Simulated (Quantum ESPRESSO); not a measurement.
# Core-hole calculation of the O K edge in RbHO (P2_1/m)

What does one-electron theory with a core hole give for the O K edge of RbHO (P2_1/m)?

Program: Quantum ESPRESSO 7.5. Level of theory: X-ray absorption near-edge structure, plane-wave PAW PBEsol, one-electron final states by a Lanczos continued fraction. Results are calculated unless marked as measured.

### 1. Set-up

The structure is monoclinic, space group P2_1/m (No. 11). The conventional cell has a = 4.172 Å, b = 4.156 Å, c = 5.952 Å, α = 90.00°, β = 104.16°, γ = 90.00°. Rb has 4 H at 2.78 to 3.17 Å and 6 O at 2.78 to 3.31 Å nearest. Nearest to O lie 3 H at 0.97 to 2.76 Å and 6 Rb at 2.78 to 3.31 Å. H has 3 O at 0.97 to 2.76 Å and 2 H at 2.26 Å and 4 Rb at 2.78 to 3.17 Å nearest. Farther neighbours and most contacts between anions are not listed.

### 2. The field without a hole

The ground state comes first: it tells whether the system has a gap, which decides how the excited electron is treated.

File scf.in:

```
&control
   calculation='scf', prefix='x', pseudo_dir='../pp', outdir='tmp', tprnfor=.true.
/
&system
   ibrav=0, nat=6, ntyp=4, nbnd=20
   ecutwfc=50, ecutrho=360
   occupations='smearing', smearing='mv', degauss=0.015
/
&electrons
   conv_thr=6.0e-08, electron_maxstep=120
   mixing_beta=0.5
/
ATOMIC_SPECIES
Rb 1.0 Rb.pbesol-spn-kjpaw.UPF
O3 1.0 O.pbesol-n-kjpaw.UPF
O 1.0 O.pbesol-n-kjpaw.UPF
H 1.0 H.pbesol-n-kjpaw.UPF
CELL_PARAMETERS angstrom
  4.17235912 0.00000000 0.00000000
  0.00000000 4.15620205 0.00000000
  -1.45568187 0.00000000 5.77172594
ATOMIC_POSITIONS crystal
Rb   0.82666324 0.75000000 0.71171869
Rb   0.17333676 0.25000000 0.28828131
O3   0.67095847 0.75000000 0.23010741
O    0.32904153 0.25000000 0.76989259
H    0.52215110 0.75000000 0.07765031
H    0.47784890 0.25000000 0.92234969
K_POINTS automatic
7 7 5 0 0 0
```

File Rb.pbesol-spn-kjpaw.ld1.in:

```
&input
   title='Rb', zed=37., rel=1, iswitch=3, dft='PBESOL',
   config='[Kr] 5s1 5p0 4d-1'
/
&inputp
   file_pseudopw='Rb.pbesol-spn-kjpaw.UPF', author='',
   lpaw=.true.,
   pseudotype=3,
   lloc=-1,
   rcloc=1.5,
   which_augfun='PSQ',
   rmatch_augfun_nc=.true.,
   nlcc=.true.,
   new_core_ps=.true.,
   rcore=1.2,
   tm=.true.,
   lgipaw_reconstruction=.true., use_paw_as_gipaw=.true.
/
6
4S  1  0  2.00  0.00  1.30  1.50  0.0
5S  2  0  1.00  0.00  1.30  1.50  0.0
4P  2  1  6.00  0.00  1.40  1.60  0.0
5P  3  1  0.00  0.00  1.40  1.60  0.0
4D  3  2  0.00  0.05  1.20  1.80  0.0
4D  3  2  0.00  1.00  1.20  1.80  0.0
```

File O.pbesol-n-kjpaw.ld1.in:

```
&input
   title='O', zed=8., rel=1, iswitch=3, dft='PBESOL',
   config='[He] 2s2 2p4'
/
&inputp
   file_pseudopw='O.pbesol-n-kjpaw.UPF', author='',
   lpaw=.true.,
   pseudotype=3,
   lloc=-1,
   rcloc=1.1,
   which_augfun='PSQ',
   rmatch_augfun_nc=.true.,
   nlcc=.true.,
   new_core_ps=.true.,
   rcore=0.7,
   tm=.true.,
   lgipaw_reconstruction=.true., use_paw_as_gipaw=.true.
/
4
2S  1  0  2.00  0.00  1.00  1.30  0.0
2S  1  0  0.00  1.00  1.00  1.30  0.0
2P  2  1  4.00  0.00  0.90  1.35  0.0
2P  2  1  0.00  0.05  0.90  1.35  0.0
```

File H.pbesol-n-kjpaw.ld1.in:

```
&input
   title='H', zed=1., rel=1, iswitch=3, dft='PBESOL',
   config='1s1 2p-2'
/
&inputp
   file_pseudopw='H.pbesol-n-kjpaw.UPF', author='',
   lpaw=.true.,
   pseudotype=3,
   lloc=1,
   which_augfun='PSQ',
   rmatch_augfun_nc=.true.,
   tm=.true.,
   lgipaw_reconstruction=.true., use_paw_as_gipaw=.true.
/
3
1S  1  0  1.00  0.00  0.80  1.00  0.0
1S  1  0  0.00  0.05  0.80  1.00  0.0
2P  2  1 -1.00  0.05  0.75  0.75  0.0
```

Run with:

```console
OMP_NUM_THREADS=1 mpirun --oversubscribe --bind-to none -np 4 pw.x -nk 4 -in scf.in > scf.out
```

Log:

```text
     [... banner and references ...]
using ibrav=0 with symmetry is DISCOURAGED, use correct ibrav instead

     G-vector sticks info
     --------------------

     Using Slab Decomposition

     bravais-lattice index     =            0
     lattice parameter (alat)  =       7.8846  a.u.
     unit-cell volume          =     675.4305 (a.u.)^3
     number of atoms/cell      =            6
     number of atomic types    =            4
     number of electrons       =        32.00
     number of Kohn-Sham states=           20
     kinetic-energy cutoff     =      50.0000  Ry
     charge density cutoff     =     360.0000  Ry
     scf convergence threshold =      6.0E-08
     mixing beta               =       0.5000
     number of iterations used =            8  plain     mixing
     Exchange-correlation= SLA  PW   PSX  PSC
                           (   1   4  10   8   0   0   0)

     celldm(1)=   7.884616  celldm(2)=   0.000000  celldm(3)=   0.000000
     celldm(4)=   0.000000  celldm(5)=   0.000000  celldm(6)=   0.000000

     crystal axes: (cart. coord. in units of alat)
               a(1) = (   1.000000   0.000000   0.000000 )
               a(2) = (   0.000000   0.996128   0.000000 )
               a(3) = (  -0.348887   0.000000   1.383324 )

     reciprocal axes: (cart. coord. in units 2 pi/alat)
               b(1) = (  1.000000 -0.000000  0.252209 )
               b(2) = (  0.000000  1.003887 -0.000000 )
               b(3) = (  0.000000  0.000000  0.722896 )

     PseudoPot. #1 for Rb:     Pseudo is Projector augmented-wave + core cor, Zval =  9.0

     ../pp/O.pbesol-n-kjpaw.UPF
     Pseudo is Projector augmented-wave + core cor, Zval =  6.0
     Shape of augmentation charge: PSQ
     Using radial grid of 1095 points,  4 beta functions with:
                l(1) =   0
                l(2) =   0
                l(3) =   1
                l(4) =   1
     Q(r) pseudized with 0 coefficients

     ../pp/O.pbesol-n-kjpaw.UPF
     Pseudo is Projector augmented-wave + core cor, Zval =  6.0
     Shape of augmentation charge: PSQ
     Using radial grid of 1095 points,  4 beta functions with:
                l(1) =   0
                l(2) =   0
                l(3) =   1
                l(4) =   1
     Q(r) pseudized with 0 coefficients

     ../pp/H.pbesol-n-kjpaw.UPF
     Pseudo is Projector augmented-wave, Zval =  1.0
     Shape of augmentation charge: PSQ
     Using radial grid of  929 points,  2 beta functions with:
                l(1) =   0
                l(2) =   0
     Q(r) pseudized with 0 coefficients

     atomic species   valence    mass     pseudopotential
     Rb                9.00     1.00000     Rb( 1.00)
     O3                6.00     1.00000     O ( 1.00)
     O                 6.00     1.00000     O ( 1.00)
     H                 1.00     1.00000     H ( 1.00)

      2 Sym. Ops. (no inversion) found ( 1 have fractional translation)

   Cartesian axes

     site n.     atom                  positions (alat units)
         1        Rb     tau(   1) = (   0.5783538   0.7470957   0.9845378  )
         2        Rb     tau(   2) = (   0.0727592   0.2490319   0.3987866  )
         3        O3     tau(   3) = (   0.5906770   0.7470957   0.3183132  )
         4        O      tau(   4) = (   0.0604360   0.2490319   1.0650112  )
         5        H      tau(   5) = (   0.4950599   0.7470957   0.1074156  )
         6        H      tau(   6) = (   0.1560531   0.2490319   1.2759088  )

     number of k points=    72  Marzari-Vanderbilt smearing, width (Ry)=  0.0150
                       cart. coord. in units 2pi/alat
        k(    1) = (   0.0000000   0.0000000   0.0000000), wk =   0.0081633
        k(    2) = (   0.0000000   0.0000000   0.1445793), wk =   0.0163265
        k(    3) = (   0.0000000   0.0000000   0.2891585), wk =   0.0163265
        k(    4) = (   0.0000000   0.1434125   0.0000000), wk =   0.0163265
[...]
total energy              =    -557.22362335 Ry
     estimated scf accuracy    <       0.04147086 Ry

[...]
total energy              =    -557.22685470 Ry
[...]
iteration # 13     ecut=    50.00 Ry     beta= 0.50
     Davidson diagonalization with overlap
     ethr =  1.74E-07,  avg # of iterations =  1.4

     total energy              =    -557.22683922 Ry
     estimated scf accuracy    <       0.00005001 Ry

     iteration # 14     ecut=    50.00 Ry     beta= 0.50
     Davidson diagonalization with overlap
     ethr =  1.56E-07,  avg # of iterations =  2.3

     total energy              =    -557.22684298 Ry
     estimated scf accuracy    <       0.00000625 Ry

     iteration # 15     ecut=    50.00 Ry     beta= 0.50
     Davidson diagonalization with overlap
     ethr =  1.95E-08,  avg # of iterations =  4.9

     End of self-consistent calculation

          k = 0.0000 0.0000 0.0000 (  4039 PWs)   bands (ev):

   -21.6548 -21.5185 -13.5431 -13.3184  -6.3294  -5.7888  -5.7269  -5.5374
    -5.4577  -5.4235  -0.7496  -0.4294   2.9474   2.9778   3.1683   3.2597
     6.4872   8.5113  10.3359  10.7985

          k = 0.0000 0.0000 0.1446 (  4030 PWs)   bands (ev):

   -21.6446 -21.5283 -13.5623 -13.3119  -6.2175  -5.7628  -5.7482  -5.5270
    -5.4758  -5.4514  -0.8798  -0.4573   2.9098   2.9557   3.1300   3.2838
     6.8800   8.6109   9.9346  10.2286

          k = 0.0000 0.0000 0.2892 (  4023 PWs)   bands (ev):

   -21.6228 -21.5494 -13.5909 -13.3036  -5.9790  -5.7603  -5.7060  -5.6362
[...]
7.7690   8.7779   9.0257   9.8040

          k = 0.0000 0.1434 0.0000 (  4019 PWs)   bands (ev):

[...]
6.8882   8.7814  10.2074  10.5216

          k = 0.0000 0.1434 0.1446 (  4037 PWs)   bands (ev):

[...]
7.2471   8.8884  10.0196  10.3184

[...]
k = 0.1429 0.0000-0.2531 (  4015 PWs)   bands (ev):

[...]
k = 0.1429 0.0000-0.1085 (  4036 PWs)   bands (ev):

[...]
k = 0.1429 0.1434-0.2531 (  4021 PWs)   bands (ev):

[...]
k = 0.1429 0.1434-0.1085 (  4028 PWs)   bands (ev):

[...]
k = 0.1429 0.2868-0.2531 (  4039 PWs)   bands (ev):

[...]
k = 0.4286 0.2868-0.0365 (  4038 PWs)   bands (ev):

[...]
k = 0.4286 0.4302 0.1081 (  4037 PWs)   bands (ev):

[...]
k = 0.4286 0.4302 0.2527 (  4039 PWs)   bands (ev):

[...]
k = 0.4286 0.4302 0.3972 (  4059 PWs)   bands (ev):

[...]
9.1999   9.2414  10.0817  10.3409

          k = 0.4286 0.4302-0.1811 (  4051 PWs)   bands (ev):

[...]
-5.6641  -5.6195  -0.8311  -0.6586   2.7883   2.8868   2.9398   3.0230
     9.2341   9.3998  10.0639  10.0884

          k = 0.4286 0.4302-0.0365 (  4058 PWs)   bands (ev):

   -21.5523 -21.5403 -13.4677 -13.4050  -6.1476  -6.0841  -5.8734  -5.7477
    -5.7044  -5.6727  -0.7534  -0.6024   2.8574   2.9039   2.9852   3.0367
     8.7322   8.8592  10.4930  11.0464

     the Fermi energy is     5.0734 ev

!    total energy              =    -557.22684599 Ry
     total all-electron energy =    -12220.156147 Ry
     estimated scf accuracy    <       0.00000006 Ry
     smearing contrib. (-TS)   =      -0.00000000 Ry
     internal energy E=F+TS    =    -557.22684599 Ry

     The total energy is F=E-TS. E is the sum of the following terms:
     one-electron contribution =     -47.22068113 Ry
     hartree contribution      =      39.21161944 Ry
     xc contribution           =     -54.68287991 Ry
     ewald contribution        =    -119.29887399 Ry
     one-center paw contrib.   =    -375.23603040 Ry

     convergence has been achieved in  15 iterations

     Forces acting on atoms (cartesian axes, Ry/au):

     atom    1 type  1   force =     0.00049489    0.00000000   -0.00105374
     atom    2 type  1   force =    -0.00049744    0.00000000    0.00105195
     atom    3 type  2   force =     0.00906423    0.00000000    0.01947850
     atom    4 type  3   force =    -0.00906262    0.00000000   -0.01947811
     atom    5 type  4   force =    -0.00772895    0.00000000   -0.01729173
     atom    6 type  4   force =     0.00772989    0.00000000    0.01729312

     Total force =     0.040538     Total SCF correction =     0.000550

     XML data file, charge density, pseudopotentials, collected wavefunctions

=------------------------------------------------------------------------------=
   JOB DONE.
=------------------------------------------------------------------------------=
```

It took 52 s on 4 MPI ranks of Intel Xeon Platinum 8259CL at 2.50GHz (Skylake/Cascade Lake), shared host; peak memory 0.2 GiB; 3.4 min of CPU time.

Absorbing atoms carry a label of their own (element plus a letter or digit), as the spectrum program needs them as separate species.

The mesh shows a gap of 3.17 eV, so the hole is first treated in a charged cell, without the excited electron.

### 3. Spectrum without a core hole, O atom 3

Without a hole the spectrum is the empty density of states of the right symmetry on the absorber, weighted by matrix elements. It needs only the small cell and serves as the baseline.

The absorber has 1 H at 0.97 Å, 1 Rb at 2.78 Å, 4 Rb at 2.91 to 3.02 Å and 1 Rb at 3.31 Å (7-fold, site symmetry m).

File xspectra.in:

```
&input_xspectra
   calculation='xanes_dipole', edge='K'
   prefix='x', outdir='tmp', xiabs=2, xe0=4.901
   xonly_plot=.false., x_save_file='xanes.sav'
   xniter=3000, xcheck_conv=20, xerror=0.005
   xcoordcrys=.false., xepsilon(1)=1, xepsilon(2)=0, xepsilon(3)=0
/
&plot
   xnepoint=413, xemin=-10, xemax=45, terminator=.true., cut_occ_states=.true.
   xgamma=0.4
/
&pseudos
   filecore='../O.wfc'
/
&cut_occ
   cut_desmooth=0.1, cut_stepl=0.05, cut_stepu=0.05, cut_ierror=1e-5
/
6 6 4 0 0 0
```

Run with:

```console
OMP_NUM_THREADS=1 mpirun --oversubscribe --bind-to none -np 4 xspectra.x -nk 4 -in xspectra.in > xspectra.out
```

Log:

```text
     [... banner and references ...]
Reading input_file

     calculation: xanes_dipole

     xepsilon  [cartesian coordinates]:   1.000000   0.000000   0.000000

     xonly_plot: FALSE
        => complete calculation: Lanczos + spectrum plot

     filecore (core-wavefunction file): ../O.wfc

     main plot parameters:
        cut_occ_states: TRUE
        gamma_mode:  constant
        -> using xgamma [eV]:  0.40
        xemin [eV]: -10.00
        xemax [eV]:  45.00
        xnepoint:  413
        xe0 [eV]:   4.901000 (energy zero read in input file)

[...]
Results of STEP 1 successfully written in x_save_file
     x_save_file name:
     ->  xanes.sav
     x_save_file version:  2

     ... End STEP 1 ...

     ... Begin STEP 2 ...

     The spectrum is calculated using the following parameters:
        xe0 [eV]:    4.9010
        the occupied states are elimintate from the spectrum
        xemin [eV]: -10.00
        xemax [eV]:  45.00
        xnepoint:  413
        constant broadening parameter [eV]:    0.400
        Core level energy [eV]:  -543.1
         (from electron binding energy of neutral atoms in X-ray data booklet)

     Cross-section successfully written in xanes.dat

     ... End STEP 2 ...

                                END JOB XSpectra
```

The job ended after 2.5 min (4 MPI ranks; peak memory 0.14 GiB).

The O K spectrum, O atom 3, no core hole (energy from the lowest empty level; intensity scaled to a mean of 1 over the first 20 eV; the points at xe0, where the cut of filled states can leave a spike, are interpolated; polarised curves are means over the symmetry-equivalent atoms):

| E (eV) | isotropic | ε ∥ x | ε ∥ y | ε ∥ z |
| --- | --- | --- | --- | --- |
| -2.0 | 0.04 | 0.04 | 0.04 | 0.05 |
| -1.4 | 0.05 | 0.05 | 0.04 | 0.06 |
| -0.8 | 0.07 | 0.06 | 0.06 | 0.09 |
| -0.2 | 0.10 | 0.08 | 0.08 | 0.13 |
| 0.4 | 0.17 | 0.14 | 0.14 | 0.24 |
| 1.0 | 0.31 | 0.24 | 0.25 | 0.44 |
| 1.6 | 0.57 | 0.43 | 0.45 | 0.84 |
| 2.2 | 1.04 | 0.77 | 0.78 | 1.56 |
| 2.8 | 1.40 | 1.32 | 1.21 | 1.68 |
| 3.4 | 1.56 | 1.66 | 1.45 | 1.57 |
| 4.0 | 1.12 | 1.09 | 1.11 | 1.17 |
| 4.6 | 0.95 | 0.93 | 0.88 | 1.04 |
| 5.2 | 1.22 | 1.30 | 1.18 | 1.17 |
| 5.8 | 1.37 | 1.39 | 1.27 | 1.44 |
| 6.4 | 1.59 | 1.45 | 1.59 | 1.73 |
| 7.0 | 1.34 | 1.14 | 1.46 | 1.43 |
| 7.6 | 1.29 | 1.24 | 1.38 | 1.26 |
| 8.2 | 1.36 | 1.60 | 1.10 | 1.38 |
| 8.8 | 1.24 | 1.31 | 0.86 | 1.54 |
| 9.4 | 1.04 | 1.02 | 0.60 | 1.50 |
| 10.0 | 0.95 | 0.96 | 0.59 | 1.32 |
| 10.6 | 0.96 | 0.85 | 0.72 | 1.31 |
| 11.2 | 0.90 | 0.70 | 0.78 | 1.23 |
| 11.8 | 0.82 | 0.60 | 0.76 | 1.10 |
| 12.4 | 0.84 | 0.65 | 0.76 | 1.10 |
| 13.0 | 0.76 | 0.64 | 0.59 | 1.06 |
| 13.6 | 0.75 | 0.59 | 0.59 | 1.07 |
| 14.2 | 0.73 | 0.58 | 0.71 | 0.89 |
| 14.8 | 0.92 | 0.89 | 0.87 | 0.99 |
| 15.4 | 1.16 | 1.27 | 1.18 | 1.05 |
| 16.0 | 1.36 | 1.47 | 1.41 | 1.19 |
| 16.6 | 1.14 | 1.21 | 0.97 | 1.22 |
| 17.2 | 1.07 | 1.03 | 0.87 | 1.32 |
| 17.8 | 0.96 | 0.88 | 0.71 | 1.28 |
| 18.4 | 0.83 | 0.73 | 0.66 | 1.11 |
| 19.0 | 0.77 | 0.68 | 0.70 | 0.94 |
| 19.6 | 0.74 | 0.72 | 0.62 | 0.87 |
| 20.2 | 0.72 | 0.70 | 0.65 | 0.82 |
| 20.8 | 0.76 | 0.64 | 0.72 | 0.92 |
| 21.4 | 0.75 | 0.63 | 0.69 | 0.93 |
| 22.0 | 0.76 | 0.66 | 0.75 | 0.87 |
| 22.6 | 0.80 | 0.78 | 0.78 | 0.86 |
| 23.2 | 0.79 | 0.79 | 0.78 | 0.79 |
| 23.8 | 0.75 | 0.75 | 0.73 | 0.78 |
| 24.4 | 0.72 | 0.68 | 0.70 | 0.77 |
| 25.0 | 0.77 | 0.73 | 0.82 | 0.76 |
| 25.6 | 0.73 | 0.69 | 0.78 | 0.72 |
| 26.2 | 0.73 | 0.73 | 0.71 | 0.74 |
| 26.8 | 0.74 | 0.75 | 0.71 | 0.76 |
| 27.4 | 0.75 | 0.73 | 0.73 | 0.78 |
| 28.0 | 0.69 | 0.71 | 0.68 | 0.67 |
| 28.6 | 0.67 | 0.69 | 0.64 | 0.69 |
| 29.2 | 0.71 | 0.73 | 0.73 | 0.67 |
| 29.8 | 0.66 | 0.73 | 0.69 | 0.56 |
| 30.4 | 0.59 | 0.66 | 0.60 | 0.52 |
| 31.0 | 0.53 | 0.59 | 0.48 | 0.53 |
| 31.6 | 0.57 | 0.60 | 0.57 | 0.55 |

Main maxima below 24 eV (height): 3.2 eV (1.58), 6.4 eV (1.60), 8.0 eV (1.38), 10.8 eV (0.97), 15.9 eV (1.39) and 22.7 eV (0.81). A K edge sees empty p states on the absorber.

### 4. Another broadening

The final state's lifetime shortens with energy, so measured features broaden above the edge; the saved Lanczos coefficients are redrawn with a width that grows.

File xspectra_plot.in:

```
&input_xspectra
   calculation='xanes_dipole', edge='K'
   prefix='x', outdir='tmp', xiabs=2, xe0=4.901
   xonly_plot=.true., x_save_file='xanes.sav'
   xniter=3000, xcheck_conv=20, xerror=0.005
   xcoordcrys=.false., xepsilon(1)=1, xepsilon(2)=0, xepsilon(3)=0
/
&plot
   xnepoint=413, xemin=-10, xemax=45, terminator=.true., cut_occ_states=.true.
   gamma_mode='variable', gamma_energy(1)=4, gamma_energy(2)=25, gamma_value(1)=0.3, gamma_value(2)=2.5
/
&pseudos
   filecore='../O.wfc'
/
&cut_occ
   cut_desmooth=0.1, cut_stepl=0.05, cut_stepu=0.05, cut_ierror=1e-5
/
6 6 4 0 0 0
```

Run with:

```console
OMP_NUM_THREADS=1 xspectra.x -in xspectra_plot.in > xspectra_plot.out
```

Log:

```text
     [... banner and references ...]
Reading input_file
     -------------------------------------------------------------------------

     calculation: xanes_dipole

     xonly_plot: TRUE
        => only the spectrum plot

     main plot parameters:
        cut_occ_states: TRUE
        gamma_mode:  variable
        -> first, constant up to point ( 4.00, 0.30) [eV]
        -> then, linear up to point (25.00, 2.50) [eV]
        -> finally, constant up to xemax
        xemin [eV]: -10.00
        xemax [eV]:  45.00
        xnepoint:  413
[...]
xemin [eV]: -10.00
        xemax [eV]:  45.00
        xnepoint:  413
        energy-dependent broadening parameter:
         -> first, constant up to point ( 4.00, 0.30) [eV]
         -> then, linear up to point (25.00, 2.50) [eV]
         -> finally, constant up to xemax
        Core level energy [eV]:  -543.1
         (from electron binding energy of neutral atoms in X-ray data booklet)

     Cross-section successfully written in xanes.dat

     -------------------------------------------------------------------------
                                END JOB XSpectra
     -------------------------------------------------------------------------
[key lines of the parts left out:]
Fermi level [eV]:   3.3148
```

Run time: 8.6 s. Hardware: 1 MPI rank; peak memory 0.05 GiB.

With a Lorentzian half width 0.3 eV up to 4 eV, rising linearly to 2.5 eV at 25 eV (counted from xe0, 1.6 eV below the zero used here), the maxima are 3.2 eV (1.65), 6.4 eV (1.45) and 15.9 eV (1.01).

[end of part 1 of 4]

[Banner, clock and machine lines of the logs are left out without a mark of their own.]

[Logs are printed without paths, hosts, clocks, repeated set-up lines and the standing remarks that a program may print on its own settings, such as how far it seeks lower states.]

[Hosts, paths, dates, database ids (printed as entryN), source tags and the programs' standing remarks are cut or masked in the printed files.]

[Lists of maxima count a maximum above −3 eV only where it reaches 4 % of the highest in the window and stands out from its surroundings by 2 % of it (1.5 % where it reaches 55 %); shoulders and weaker maxima are passed over, and of the rest the first, up to two pre-edge ones and the few strongest are named.]
